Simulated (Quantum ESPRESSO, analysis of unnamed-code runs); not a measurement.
**Migration in Be2C (Fm-3m): V_Be hop (3.1 Å), charge −2 (Quantum ESPRESSO)**

Wanted: path and barrier of a jump of Be in Be2C (Fm-3m) at charge −2. The case: V_Be hop (3.1 Å), in a cell of 48 host atoms with 1 Be taken out.

Calculated with Quantum ESPRESSO 7.5; Quantum ESPRESSO plane-wave DFT, PBE, SSSP 1.3 efficiency PBE potentials; nudged elastic band between two relaxed defect structures at fixed charge in a uniform background.

## Step 1: The structure

The cell holds 47 atoms: 31 Be and 16 C. Its edges and angles: a = 7.504 Å, b = 7.504 Å, c = 7.504 Å, α = 109.5°, β = 109.5°, γ = 109.5°. It derives from Be2C (space group Fm-3m). Nearest the centre at fractional (0.125, 0.375, 0.250): C38 at 1.06 Å, Be2 at 1.51 Å, Be18 at 1.53 Å, Be21 at 1.54 Å, C34 at 2.41 Å, C32 at 2.41 Å, C37 at 2.42 Å, C45 at 2.42 Å. The cell carries charge −2.

The cell's shortest repeat is 7.5 Å.

## Step 2: Relaxation of the start point, charge −2

The ends come first: from an unrelaxed start the top is counted from too high an energy, and the barrier comes out too low. Small random displacements break the symmetry of the ideal sites, so that the defect can distort if it gains by it. The charge of −2 is set by the electron count, and a uniform background keeps the cell neutral.

pw.in reads:

```
&CONTROL
  calculation = 'relax'
  prefix = 'pwscf'
  outdir = './tmp'
  pseudo_dir = './pseudo'
  tprnfor = .true.
  disk_io = 'low'
  nstep = 70
  forc_conv_thr = 0.00078
  etot_conv_thr = 0.0001
/
&SYSTEM
  ibrav = 0
  nat = 47
  ntyp = 2
  ecutwfc = 55
  ecutrho = 440
  nbnd = 99
  occupations = 'fixed'
  tot_charge = -2
  nosym = .true.
/
&ELECTRONS
  conv_thr = 5d-08
  electron_maxstep = 100
  mixing_beta = 0.5
/
&IONS
  ion_dynamics = 'bfgs'
/
ATOMIC_SPECIES
Be     9.0122 be_pbe_v1.4.uspp.F.UPF
C     12.0110 C.pbe-n-kjpaw_psl.1.0.0.UPF
CELL_PARAMETERS angstrom
  -4.3323814406    4.3323814406    4.3323814406
   4.3323814406   -4.3323814406    4.3323814406
   4.3323814406    4.3323814406   -4.3323814406
ATOMIC_POSITIONS crystal
Be     0.0008931775   -0.0037222194    0.2489974663
Be     0.0014139399    0.2539470050    0.0040933063
Be    -0.0027625742    0.4951177261    0.7474728230
Be    -0.0037967713    0.7507444802    0.4993880078
Be     0.2496743536   -0.0018852190    0.0029066194
Be     0.2494408070    0.2511743429    0.7539327612
Be     0.2542882503    0.7501757949    0.2520172740
Be     0.5031766599    0.0033751046    0.7547173131
Be     0.4998355318    0.2456810207    0.4986042852
Be     0.4991093395    0.5003199109    0.2536742001
Be     0.4966472773    0.7456838169   -0.0010413245
Be     0.7534424211    0.0006728777    0.4987060043
Be     0.7470221011    0.2460540330    0.2455228820
Be     0.7539764337    0.5006919004   -0.0004309170
Be     0.7489265084    0.7463589699    0.7458498794
Be     0.0004732663    0.0002901648    0.7462755972
Be    -0.0019835712    0.2486713727    0.4952545796
Be    -0.0019750520    0.4979790978    0.2521941441
Be     0.0001201833    0.7476073272    0.0025022766
Be     0.2468743118   -0.0047818180    0.4968546691
Be     0.2502314572    0.2494434914    0.2538344843
Be     0.2548621257    0.5025624122    0.0029307403
Be     0.2520564215    0.7481180893    0.7476840855
Be     0.5028211965    0.0031222129    0.2548224640
Be     0.4996825558    0.2461253799   -0.0033058843
Be     0.5046521483    0.5035859036    0.7523662648
Be     0.5005309756    0.7544488289    0.5011705107
Be     0.7468458571   -0.0016785283   -0.0046673248
Be     0.7481580027    0.2495025132    0.7529028272
Be     0.7475100380    0.4951902414    0.4983113400
Be     0.7495896386    0.7507349263    0.2539921923
C     -0.0035074277    0.0009716379   -0.0019314156
C     -0.0003654032    0.2481304206    0.7529108170
C     -0.0030625032    0.4954297333    0.4962223327
C     -0.0048927353    0.7475739238    0.2474062938
C      0.2479896784    0.0020436840    0.7522530987
C      0.2460957357    0.2494418818    0.5005358560
C      0.2494371059    0.4978958864    0.2526913787
C      0.2538520165    0.7542119539    0.0038906541
C      0.4968066512    0.0010291407    0.4975303896
C      0.4979383665    0.2468911522    0.2452250499
C      0.4998561087    0.4962559496   -0.0032918408
C      0.5048821821    0.7525131503    0.7527622119
C      0.7471394905    0.0006559100    0.2466844699
C      0.7512754885    0.2532774681   -0.0014327491
C      0.7544254924    0.5006359286    0.7508406151
C      0.7539359860    0.7544885592    0.5027185976
K_POINTS gamma
```

The run is started by

```bash
> OMP_NUM_THREADS=1 mpirun -n 8 pw.x -in pw.in > pw.out
```

What it wrote:

```text
[shortened: banners, details of potentials and solvers, and blank lines are left out]
     file C.pbe-n-kjpaw_psl.1.0.0.UPF: wavefunction(s)  2S 2P renormalized
     gamma-point specific algorithms are used
     bravais-lattice index     =            0
     lattice parameter (alat)  =      14.1803  a.u.
     unit-cell volume          =    2195.0108 (a.u.)^3
     number of atoms/cell      =           47
     number of atomic types    =            2
     number of electrons       =       190.00
     number of Kohn-Sham states=           99
     kinetic-energy cutoff     =      55.0000  Ry
     charge density cutoff     =     440.0000  Ry
     scf convergence threshold =      5.0E-08
     mixing beta               =       0.5000
     number of iterations used =            8  plain     mixing
     energy convergence thresh.=      1.0E-04
     force convergence thresh. =      7.8E-04
     Exchange-correlation= SLA  PW   PBX  PBC
                           (   1   4   3   4   0   0   0)
     nstep                     =           70
     crystal axes: (cart. coord. in units of alat)
               a(1) = (  -0.577350   0.577350   0.577350 )
               a(2) = (   0.577350  -0.577350   0.577350 )
               a(3) = (   0.577350   0.577350  -0.577350 )
     PseudoPot. # 1 for Be read from file:
     be_pbe_v1.4.uspp.F.UPF
     Pseudo is Ultrasoft, Zval =  4.0
[...]
PseudoPot. # 2 for C  read from file:
     C.pbe-n-kjpaw_psl.1.0.0.UPF
     Pseudo is Projector augmented-wave + core cor, Zval =  4.0
     Shape of augmentation charge: PSQ
     atomic species   valence    mass     pseudopotential
     Be                4.00     9.01220     Be( 1.00)
     C                 4.00    12.01100     C ( 1.00)
     No symmetry found
     site n.     atom                  positions (alat units)
         1        Be     tau(   1) = (   0.1410941   0.1464235  -0.1453921  )
         2        Be     tau(   2) = (   0.1481633  -0.1434368   0.1450694  )
         3        Be     tau(   3) = (   0.7190050   0.1441023  -0.1472923  )
         4        Be     tau(   4) = (   0.7239564  -0.1473128   0.1429287  )
         5        Be     tau(   5) = (  -0.1435598   0.1469161   0.1413830  )
         6        Be     tau(   6) = (   0.4362841   0.4342824  -0.1462530  )
         7        Be     tau(   7) = (   0.4318030  -0.1407986   0.4344253  )
         8        Be     tau(   8) = (   0.1471757   0.7242968  -0.1432784  )
[...]
number of k points=     1
                       cart. coord. in units 2pi/alat
        k(    1) = (   0.0000000   0.0000000   0.0000000), wk =   2.0000000
     Dense  grid:   171094 G-vectors     FFT dimensions: (  96,  96,  96)
     Smooth grid:    60660 G-vectors     FFT dimensions: (  72,  72,  72)
     Check: negative core charge=   -0.000001
     starting charge     187.9945, renormalised to     190.0000
     Checking if some PAW data can be deallocated...
     Self-consistent Calculation
     iteration #  1     ecut=    55.00 Ry     beta= 0.50
     total energy              =   -1168.43682052 Ry
     estimated scf accuracy    <       4.47029697 Ry
     iteration #  2     ecut=    55.00 Ry     beta= 0.50
     total energy              =   -1169.57088053 Ry
     estimated scf accuracy    <       0.28407685 Ry
     iteration #  3     ecut=    55.00 Ry     beta= 0.50
     total energy              =   -1169.59279789 Ry
     estimated scf accuracy    <       0.05797305 Ry
[...]
[... 74 further cycles ...]
[...]
estimated scf accuracy    <       0.00000005 Ry
     iteration #  5     ecut=    55.00 Ry     beta= 0.50
     total energy              =   -1169.72681032 Ry
     estimated scf accuracy    <          3.8E-09 Ry
     iteration #  6     ecut=    55.00 Ry     beta= 0.50
     total energy              =   -1169.72681032 Ry
     estimated scf accuracy    <          2.0E-09 Ry
     iteration #  7     ecut=    55.00 Ry     beta= 0.50
     End of self-consistent calculation
          k = 0.0000 0.0000 0.0000 (  7482 PWs)   bands (ev):
   -89.9534 -89.9528 -89.9520 -89.9517 -89.9511 -89.9506 -89.8546 -89.8528
   -89.8518 -89.7405 -89.7396 -89.7395 -89.7389 -89.7368 -89.7326 -89.6892
   -89.6885 -89.6875 -89.6874 -89.6872 -89.6870 -89.6868 -89.6867 -89.6866
   -89.6863 -89.6861 -89.6858 -89.3580 -89.3573 -89.3572 -89.3566  -5.1670
    -2.8225  -2.8218  -2.8215  -2.7811  -2.7810  -2.7800  -2.7640  -2.7632
    -2.6290  -2.6286  -2.6272  -2.0408  -1.4966  -1.4960  -1.4956   3.0130
     3.0135   3.1144   3.2215   3.2228   3.2646   3.2651   3.2657   3.2948
     3.2958   3.2960   3.3731   3.5970   3.5974   3.5985   4.9315   4.9334
[...]
highest occupied, lowest unoccupied level (ev):     9.9027   11.0112
!    total energy              =   -1169.72681032 Ry
     estimated scf accuracy    <          3.6E-10 Ry
     The total energy is the sum of the following terms:
     one-electron contribution =    -424.95258855 Ry
     hartree contribution      =     167.48547948 Ry
     xc contribution           =    -235.94907230 Ry
     ewald contribution        =    -577.76915118 Ry
     one-center paw contrib.   =     -98.54147778 Ry
     convergence has been achieved in   7 iterations
     Forces acting on atoms (cartesian axes, Ry/au):
     atom    1 type  1   force =     0.00030920   -0.00023786   -0.00007075
     atom    2 type  1   force =    -0.00011662   -0.00012189   -0.00014917
     atom    3 type  1   force =     0.00024274    0.00008482    0.00003421
     atom    4 type  1   force =    -0.00012471    0.00011504    0.00045996
     atom    5 type  1   force =    -0.00002333    0.00006058    0.00006184
     atom    6 type  1   force =    -0.00010349    0.00007315    0.00003205
     atom    7 type  1   force =     0.00003974   -0.00020894    0.00001403
     atom    8 type  1   force =    -0.00020030   -0.00035513   -0.00003256
[...]
Total force =     0.003474     Total SCF correction =     0.000045
     Energy error            =      2.9E-05 Ry
     Gradient error          =      7.9E-04 Ry/Bohr
     number of scf cycles    =  11
     number of bfgs steps    =  10
     energy             old  =   -1169.7267813559 Ry
     energy             new  =   -1169.7268103178 Ry
     CASE: energy            _new < energy            _old
     new trust radius        =       0.0026302852 bohr
     new conv_thr            =       0.0000000005 Ry
ATOMIC_POSITIONS (crystal)
Be               0.0052407308        0.0016907618        0.2553375578
Be               0.0053366670        0.2549927905        0.0024518744
Be              -0.0031440269        0.4994390363        0.7446899725
Be              -0.0033845795        0.7440883580        0.5000662384
Be               0.2498158287       -0.0005633626        0.0000272687
Be               0.2498173671        0.2465340493        0.7447516982
Be               0.2498996839        0.7442003114        0.2470698614
Be               0.5029967272       -0.0026799395        0.7532070939
[...]
Check: negative core charge=   -0.000001
     Self-consistent Calculation
     iteration #  1     ecut=    55.00 Ry     beta= 0.50
     total energy              =   -1169.72682286 Ry
     estimated scf accuracy    <       0.00001243 Ry
     iteration #  2     ecut=    55.00 Ry     beta= 0.50
     total energy              =   -1169.72682553 Ry
     estimated scf accuracy    <       0.00000123 Ry
     iteration #  3     ecut=    55.00 Ry     beta= 0.50
     total energy              =   -1169.72682578 Ry
     estimated scf accuracy    <       0.00000010 Ry
     iteration #  4     ecut=    55.00 Ry     beta= 0.50
     total energy              =   -1169.72682580 Ry
     estimated scf accuracy    <       0.00000002 Ry
     iteration #  5     ecut=    55.00 Ry     beta= 0.50
     total energy              =   -1169.72682580 Ry
     estimated scf accuracy    <          1.6E-09 Ry
     iteration #  6     ecut=    55.00 Ry     beta= 0.50
     End of self-consistent calculation
          k = 0.0000 0.0000 0.0000 (  7482 PWs)   bands (ev):
   -89.9559 -89.9553 -89.9551 -89.9549 -89.9544 -89.9541 -89.8555 -89.8551
   -89.8545 -89.7386 -89.7378 -89.7375 -89.7371 -89.7362 -89.7337 -89.6882
   -89.6873 -89.6870 -89.6869 -89.6867 -89.6866 -89.6865 -89.6863 -89.6862
   -89.6859 -89.6858 -89.6855 -89.3562 -89.3556 -89.3555 -89.3545  -5.1676
    -2.8234  -2.8231  -2.8227  -2.7821  -2.7819  -2.7811  -2.7657  -2.7653
    -2.6282  -2.6281  -2.6269  -2.0362  -1.4962  -1.4959  -1.4956   3.0122
     3.0125   3.1131   3.2210   3.2220   3.2661   3.2665   3.2671   3.2933
     3.2934   3.2943   3.3729   3.5967   3.5974   3.5979   4.9321   4.9335
[...]
highest occupied, lowest unoccupied level (ev):     9.9025   11.0118
!    total energy              =   -1169.72682580 Ry
     estimated scf accuracy    <          1.4E-10 Ry
     The total energy is the sum of the following terms:
     one-electron contribution =    -424.98812047 Ry
     hartree contribution      =     167.50215021 Ry
     xc contribution           =    -235.94913885 Ry
     ewald contribution        =    -577.75019304 Ry
     one-center paw contrib.   =     -98.54152365 Ry
     convergence has been achieved in   6 iterations
     Forces acting on atoms (cartesian axes, Ry/au):
     atom    1 type  1   force =     0.00023334   -0.00008191   -0.00000029
     atom    2 type  1   force =     0.00003763   -0.00003076   -0.00018372
     atom    3 type  1   force =     0.00002887   -0.00005235    0.00013571
     atom    4 type  1   force =    -0.00012215    0.00013759    0.00029836
     atom    5 type  1   force =    -0.00003120    0.00006756    0.00008144
     atom    6 type  1   force =    -0.00009170   -0.00006731    0.00011083
     atom    7 type  1   force =     0.00008521   -0.00003265   -0.00007533
     atom    8 type  1   force =    -0.00015545   -0.00015561   -0.00019286
[...]
Total force =     0.002250     Total SCF correction =     0.000017
     Energy error            =      1.5E-05 Ry
     Gradient error          =      4.6E-04 Ry/Bohr
     bfgs converged in  12 scf cycles and  11 bfgs steps
     (criteria: energy <  1.0E-04 Ry, force <  7.8E-04 Ry/Bohr)
     End of BFGS Geometry Optimization
     Final energy             =   -1169.7268257988 Ry
Begin final coordinates
ATOMIC_POSITIONS (crystal)
Be               0.0052407308        0.0016907618        0.2553375578
Be               0.0053366670        0.2549927905        0.0024518744
Be              -0.0031440269        0.4994390363        0.7446899725
Be              -0.0033845795        0.7440883580        0.5000662384
Be               0.2498158287       -0.0005633626        0.0000272687
Be               0.2498173671        0.2465340493        0.7447516982
Be               0.2498996839        0.7442003114        0.2470698614
Be               0.5029967272       -0.0026799395        0.7532070939
[...]
End final coordinates
   JOB DONE.
```

Elapsed: 85 s, on 8 MPI ranks of Arm Neoverse V1, shared host; peak memory 1.1 GiB; 11 min of CPU time.

Step by step:

| step | energy less that of the first step (eV) |
| --- | --- |
| 0 | 0.0000 |
| 1 | -0.9681 |
| 2 | -1.5019 |
| 3 | -1.6178 |
| 4 | -1.6950 |
| 5 | -1.7187 |
| 6 | -1.7275 |
| 7 | -1.7313 |
| 8 | -1.7327 |
| 9 | -1.7334 |
| 10 | -1.7338 |
| 11 | -1.7340 |

The atoms that moved most (Å):

| atom | dx | dy | dz | length |
| --- | --- | --- | --- | --- |
| Be27 | -0.023 | 0.014 | -0.173 | 0.175 |
| Be26 | -0.008 | -0.169 | -0.028 | 0.171 |
| Be18 | -0.010 | 0.147 | 0.024 | 0.149 |
| Be17 | 0.015 | 0.024 | 0.147 | 0.149 |
| Be21 | 0.141 | -0.018 | 0.015 | 0.143 |
| C38 | -0.069 | -0.080 | 0.084 | 0.135 |
| Be23 | -0.130 | -0.006 | -0.013 | 0.131 |
| C37 | -0.082 | 0.077 | -0.045 | 0.121 |

Neighbours of Be2 at the end:

| atom | distance (Å) |
| --- | --- |
| C38 | 1.808 |
| C33 | 1.882 |
| C45 | 1.888 |
| C32 | 1.888 |
| Be22 | 2.145 |
| Be21 | 2.161 |
| Be18 | 2.162 |
| Be29 | 2.176 |
| Be16 | 2.176 |
| Be28 | 2.188 |

This step gave:

```
highest filled level                                                                              : 9.902 eV
lowest empty level                                                                                : 11.01 eV
r.m.s. move of the farther half of the atoms                                                      : 0.02400 Å
largest move from the ideal geometry of this structure, a common shift of the far atoms taken out : 0.1688 Å
```

The relaxation gained 1.734 eV and ended with a largest force component of 0.012 eV/Å.

(Part 1 of 3 ends here.)

[Logs are printed without paths, hosts, clocks, repeated set-up lines and the standing remarks that a program may print on its own settings, such as how far it seeks lower states.]

[Hosts, paths, dates, database ids (printed as entryN), source tags and the programs' standing remarks are cut or masked in the printed files.]
